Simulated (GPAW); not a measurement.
Consider LiF (Griceite, Fm-3m).

```cif
data_structure
_symmetry_space_group_name_H-M 'P 1'
_symmetry_Int_Tables_number 1
_cell_length_a 2.8482
_cell_length_b 2.8482
_cell_length_c 2.8482
_cell_angle_alpha 60.000
_cell_angle_beta 60.000
_cell_angle_gamma 60.000
_cell_volume 16.34
loop_
_atom_site_label
_atom_site_type_symbol
_atom_site_fract_x
_atom_site_fract_y
_atom_site_fract_z
_atom_site_occupancy
F1 F 0.50000 0.50000 0.50000 1
Li2 Li 0.00000 0.00000 0.00000 1
```

Absorber: atom 1, with 6 Li at 2.01 Å (octahedral, site symmetry m-3m). Method: GPAW, PBE, full core hole (charged cell), 16-atom cell with 5.7 Å between holes, 5×5×5 k points, dipole transitions, Gaussian full width 0.9 eV up to 4 eV, rising linearly to 3.5 eV at 25 eV.

Question: What does the F K edge look like?

Main maxima up to 24 eV above the zero (height): 4.3 eV (2.77), 5.6 eV (3.09) and 11.1 eV (1.35). A K edge sees empty p states on the absorber. The total-energy difference plus the lowest empty eigenvalue puts the zero at 697.33 eV. One term is added: -9.97 eV, since the hole is spin-paired here and a spin-polarised one costs that much less in the free atom (computed apart). The photon energy is then 687.36 eV. The functional and the charged cell's background leave an error of a few eV in such absolute values.

The F K spectrum (energy from the lowest empty level; intensity scaled to a mean of 1 over the first 20 eV):

```
E (eV)  intensity
  -2.0       0.00
  -1.5       0.00
  -1.0       0.00
  -0.5       0.00
   0.0       0.02
   0.5       0.10
   1.0       0.18
   1.5       0.22
   2.0       0.64
   2.5       1.89
   3.0       2.62
   3.5       2.67
   4.0       2.71
   4.5       2.72
   5.0       2.70
   5.5       3.08
   6.0       2.78
   6.5       2.25
   7.0       1.83
   7.5       1.34
   8.0       1.04
   8.5       0.88
   9.0       0.72
   9.5       0.67
  10.0       0.83
  10.5       1.14
  11.0       1.35
  11.5       1.22
  12.0       0.85
  12.5       0.51
  13.0       0.32
  13.5       0.24
  14.0       0.21
  14.5       0.19
  15.0       0.19
  15.5       0.18
  16.0       0.17
  16.5       0.16
  17.0       0.15
  17.5       0.15
  18.0       0.16
  18.5       0.18
  19.0       0.20
  19.5       0.25
  20.0       0.31
  20.5       0.40
  21.0       0.49
  21.5       0.59
  22.0       0.68
  22.5       0.76
  23.0       0.83
  23.5       0.92
  24.0       1.04
  24.5       1.21
  25.0       1.42
  25.5       1.66
  26.0       1.90
  26.5       2.10
  27.0       2.22
  27.5       2.23
  28.0       2.14
  28.5       1.95
  29.0       1.69
  29.5       1.40
```

The holes are only 5.7 Å apart, so the shape is probably not converged with cell size; no larger cell was run here. The mesh is coarse (0.27 Å⁻¹ between points), so small maxima may be mesh ripples. Lifetime broadening is put in by hand, and intensities beyond about 20 eV depend on it and on the partial waves. The structure is a published determination, not relaxed.

Wall times of the underlying runs (GPAW, PBE, LiF, cutoff 500 eV), all on 1 thread of Intel Xeon 6975P-C (Granite Rapids), shared host:

| run | atoms | k-mesh | spectrum's k-mesh | empty bands | core hole | wall time |
| --- | --- | --- | --- | --- | --- | --- |
| SCF | 2 | 11×11×11 | – | – | – | 3.9 s |
| core-level spectrum | 16 | 4×4×4 | 5×5×5 | 81 | FCH | 81 s |

[Banner, clock and machine lines of the logs are left out without a mark of their own.]

[Logs are printed without paths, hosts, clocks, repeated set-up lines and the standing remarks that a program may print on its own settings, such as how far it seeks lower states.]

[Hosts, paths, dates, database ids (printed as entryN), source tags and the programs' standing remarks are cut or masked in the printed files.]

[Lists of maxima count a maximum above −3 eV only where it reaches 4 % of the highest in the window and stands out from its surroundings by 2 % of it (1.5 % where it reaches 55 %); shoulders and weaker maxima are passed over, and of the rest the first, up to two pre-edge ones and the few strongest are named.]
